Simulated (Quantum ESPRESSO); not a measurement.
# ZnS (F-43m): converging a phonon run, part 4 of 4

Wanted: convergence of the phonon frequencies of ZnS (F-43m).

Quantum ESPRESSO 7.5; DFT LDA, scalar-relativistic, plane waves, PseudoDojo norm-conserving pseudopotentials.

So far. Step 16 (Linear response at Γ, k mesh 12×12×12): The highest optical mode without the LO-TO term lies at 291.2 cm⁻¹, +0.0 from the run before. Step 18 (Zone-centre response, k mesh 14×14×14): The highest optical mode without the LO-TO term lies at 291.2 cm⁻¹, +0.0 from the run before. The relaxed cell has a = 5.298 Å (conventional setting).

The database entry behind the starting cell differs from later determinations by our own check (about 0.1 % short), so it need not match the best structure at ambient conditions.

## Step 19: Self-consistent run for the response, k mesh 16×16×16

Input file scf.in:

```
 &control
    calculation='scf',
    prefix='x',
    outdir='./tmp',
    pseudo_dir='./pseudo',
    tprnfor=.true.,
    tstress=.true.,
 /
 &system
    ibrav=2,
    celldm(1)=10.01085497,
    nat=2,
    ntyp=2,
    ecutwfc=92.0,
    occupations='fixed',
    nbnd=15,
 /
 &electrons
    conv_thr=1.0d-12,
    mixing_beta=0.7,
    electron_maxstep=100,
 /
ATOMIC_SPECIES
 Zn     65.3800  Zn.upf
 S      32.0600  S.upf
ATOMIC_POSITIONS crystal
 Zn     0.250000000   0.250000000   0.250000000
 S      0.000000000   0.000000000   0.000000000
K_POINTS automatic
 16 16 16 0 0 0
```

Launch:

```sh
$ OMP_NUM_THREADS=1 mpirun -n 8 pw.x -nk 8 -in scf.in > scf.out
```

What it wrote:

```text
[banners, grids, parts of the stress and lines that vanish by symmetry left out]
[banner, memory and clock lines left out]
Program PWSCF v.7.5

[...]
kinetic-energy cutoff     =      92.0000  Ry
     charge density cutoff     =     368.0000  Ry
     scf convergence threshold =      1.0E-12
[...]
Exchange-correlation= SLA  PW   NOGX NOGC
                           (   1   4   0   0   0   0   0)
[...]
24 Sym. Ops. (no inversion) found
[...]
number of k points=   145
[...]
End of self-consistent calculation
[...]
highest occupied, lowest unoccupied level (ev):     7.9274   10.0506
!    total energy              =    -440.08072302 Ry
[...]
convergence has been achieved in  10 iterations
[...]
atom    1 type  1   force =     0.00000000    0.00000000    0.00000000
     atom    2 type  2   force =     0.00000000    0.00000000    0.00000000
     Total force =     0.000000     Total SCF correction =     0.000000
[...]
total   stress  (Ry/bohr**3)                   (kbar)     P=       -0.03
[...]
XML data file, charge density, pseudopotentials, collected wavefunctions
```

Elapsed: 18 s, on 8 MPI ranks of Arm Neoverse V2, shared host; 2.5 min of CPU time.

## Step 20: Linear response at Γ, k mesh 16×16×16

It starts from a fresh copy of the ground state of step 19.

Input file ph.in:

```
phonons
 &inputph
    prefix='x',
    outdir='./tmp',
    fildyn='s.dyn',
    tr2_ph=1.0d-18,
    epsil=.true.,
 /
0.000000000000 0.000000000000 0.000000000000
```

Launch:

```sh
$ OMP_NUM_THREADS=1 mpirun -n 8 ph.x -nk 8 -in ph.in > ph.out
```

What it wrote:

```text
[banners, grids, parts of the stress and lines that vanish by symmetry left out]
[banner, memory and clock lines left out]
Program PHONON v.7.5

[...]
Exchange-correlation= PW
                           (   1   4   0   0   0   0   0)
[...]
kinetic-energy cut-off    =      92.0000  Ry
     charge density cut-off    =     368.0000  Ry
     convergence threshold     =      1.0E-18
[...]
Exchange-correlation= PW
                           (   1   4   0   0   0   0   0)
[...]
q = (   0.0000000   0.0000000   0.0000000 )
     25 Sym.Ops. (with q -> -q+G )
     G cutoff =  934.1797  (  29939 G-vectors)     FFT grid: ( 45, 45, 45)
     number of k points=   145
[...]
Mode symmetry, T_d (-43m)  point group:
[...]
Dielectric constant
[...]
End of electric fields calculation
          Dielectric constant in cartesian axis
          (       6.216692338      -0.000000000      -0.000000000 )
[...]
Ey  (        0.00000        1.90770        0.00000 )
      Ez  (       -0.00000        0.00000        1.90770 )
           atom    2  S     Mean Z*:       -1.90788
      Ex  (       -1.90788        0.00000        0.00000 )
      Ey  (        0.00000       -1.90788        0.00000 )
      Ez  (        0.00000        0.00000       -1.90788 )
          Effective charges Sum: Mean:       -0.00019
[...]
Effective charges (d Force / dE) in cartesian axis with asr applied:
           atom    1  Zn    Mean Z*:        1.90779
[...]
atom    2  S     Mean Z*:       -1.90779
[...]
q = (    0.000000000   0.000000000   0.000000000 )
[...]
freq (    1) =      -0.095650 [THz] =      -3.190557 [cm-1]
     freq (    2) =      -0.095650 [THz] =      -3.190557 [cm-1]
     freq (    3) =      -0.095650 [THz] =      -3.190557 [cm-1]
     freq (    4) =       8.729306 [THz] =     291.178316 [cm-1]
     freq (    5) =       8.729306 [THz] =     291.178316 [cm-1]
     freq (    6) =       8.729306 [THz] =     291.178316 [cm-1]
[...]
Mode symmetry, T_d (-43m)  point group:
     freq (   1-   3) =         -3.2  [cm-1]   --> T_2  G_15 P_4   I+R
     freq (   4-   6) =        291.2  [cm-1]   --> T_2  G_15 P_4   I+R
```

Elapsed: 9.8 min, on 8 MPI ranks; 78 min of CPU time.

The highest optical mode without the LO-TO term lies at 291.2 cm⁻¹, +0.0 from the run before.

## Step 21: The series together: k divisions

No sum rule. Series, by row:

| k divisions (longest) | mode 1 (cm⁻¹) | mode 2 (cm⁻¹) | mode 3 (cm⁻¹) | mode 4 (cm⁻¹) | mode 5 (cm⁻¹) | mode 6 (cm⁻¹) | mean ε∞ | pressure (GPa) | CPU time (s) |
| --- | --- | --- | --- | --- | --- | --- | --- | --- | --- |
| 4 | 1.71 | 1.71 | 1.71 | 291.4 | 291.4 | 291.4 | 8.722 | 0.38 | 290.1 |
| 6 | -1.42 | -1.42 | -1.42 | 291.2 | 291.2 | 291.2 | 6.746 | 0.02 | 542.7 |
| 8 | 2.96 | 2.96 | 2.96 | 291.2 | 291.2 | 291.2 | 6.348 | 0 | 1054 |
| 10 | -2.54 | -2.54 | -2.54 | 291.2 | 291.2 | 291.2 | 6.253 | 0 | 1573 |
| 12 | -2.99 | -2.99 | -2.99 | 291.2 | 291.2 | 291.2 | 6.227 | 0 | 2361 |
| 14 | -2.65 | -2.65 | -2.65 | 291.2 | 291.2 | 291.2 | 6.219 | 0 | 3374 |
| 16 | -3.19 | -3.19 | -3.19 | 291.2 | 291.2 | 291.2 | 6.217 | 0 | 4842 |

Shifts of the modes along the series. Frequency less that of the tightest run, optical mode 1 against k divisions:

| k divisions | frequency less that of the tightest run, optical mode 1 (cm⁻¹) |
| --- | --- |
| 4.00 | 0.21 |
| 6.00 | 0.02 |
| 8.00 | 0.01 |
| 10.00 | 0 |
| 12.00 | 0 |
| 14.00 | 0 |
| 16.00 | 0 |

The optical modes lie up to 0.2 cm⁻¹ from the reference run of the series, and 0.00 cm⁻¹ in the run next to it. These are the frequencies of ph.x before the sum rule.

## Step 22: Outcome

```
space group after relaxation                                           : F-43m
volume per atom                                                        : 18.6 Å³
gap on the k-mesh                                                      : 2.12 eV
highest optical zone-centre mode (no LO-TO term)                       : 291.2 cm⁻¹
highest mode moved by the LO-TO term                                   : 347.1 cm⁻¹
mean high-frequency dielectric constant                                : 6.35
largest Born charge in size (third of the trace)                       : 1.93 e
mean static dielectric constant                                        : 9.02
imaginary optical modes at the zone centre (no q mesh in this session) : none
shift between the two tightest values of k divisions                   : 0 cm⁻¹
```

What this shows: The step to the tightest k divisions moves no mode (acoustic ones at Γ apart) by more than 0.05 cm⁻¹, and from k divisions 4 on these modes hold within 1 cm⁻¹ of the tightest run. Over the series in k divisions the highest listed mode runs from 291.2 to 291.4 cm⁻¹ and the CPU time spans a factor of 17. At the LDA level the optical modes of ZnS (F-43m) at the zone centre (no LO-TO term) lie at 291 cm⁻¹. Along the directions run, the highest mode that the macroscopic field moves lies at 347 cm⁻¹. Lattice motion raises the mean dielectric constant from 6.348 to 9.022. The Born charge of Zn is 1.910 e against a formal charge of +2, close to the ionic value. The Lyddane-Sachs-Teller relation holds: (ωLO/ωTO)² is 1.42 and ε₀/ε∞ is 1.42. These are harmonic frequencies at zero temperature: anharmonic shifts and linewidths and thermal expansion are left out.

[Host names and launcher messages were left out of these logs when they were recorded.]

[Logs are printed without paths, hosts, clocks, repeated set-up lines and the standing remarks that a program may print on its own settings, such as how far it seeks lower states.]

[Hosts, paths, dates, database ids (printed as entryN), source tags and the programs' standing remarks are cut or masked in the printed files.]
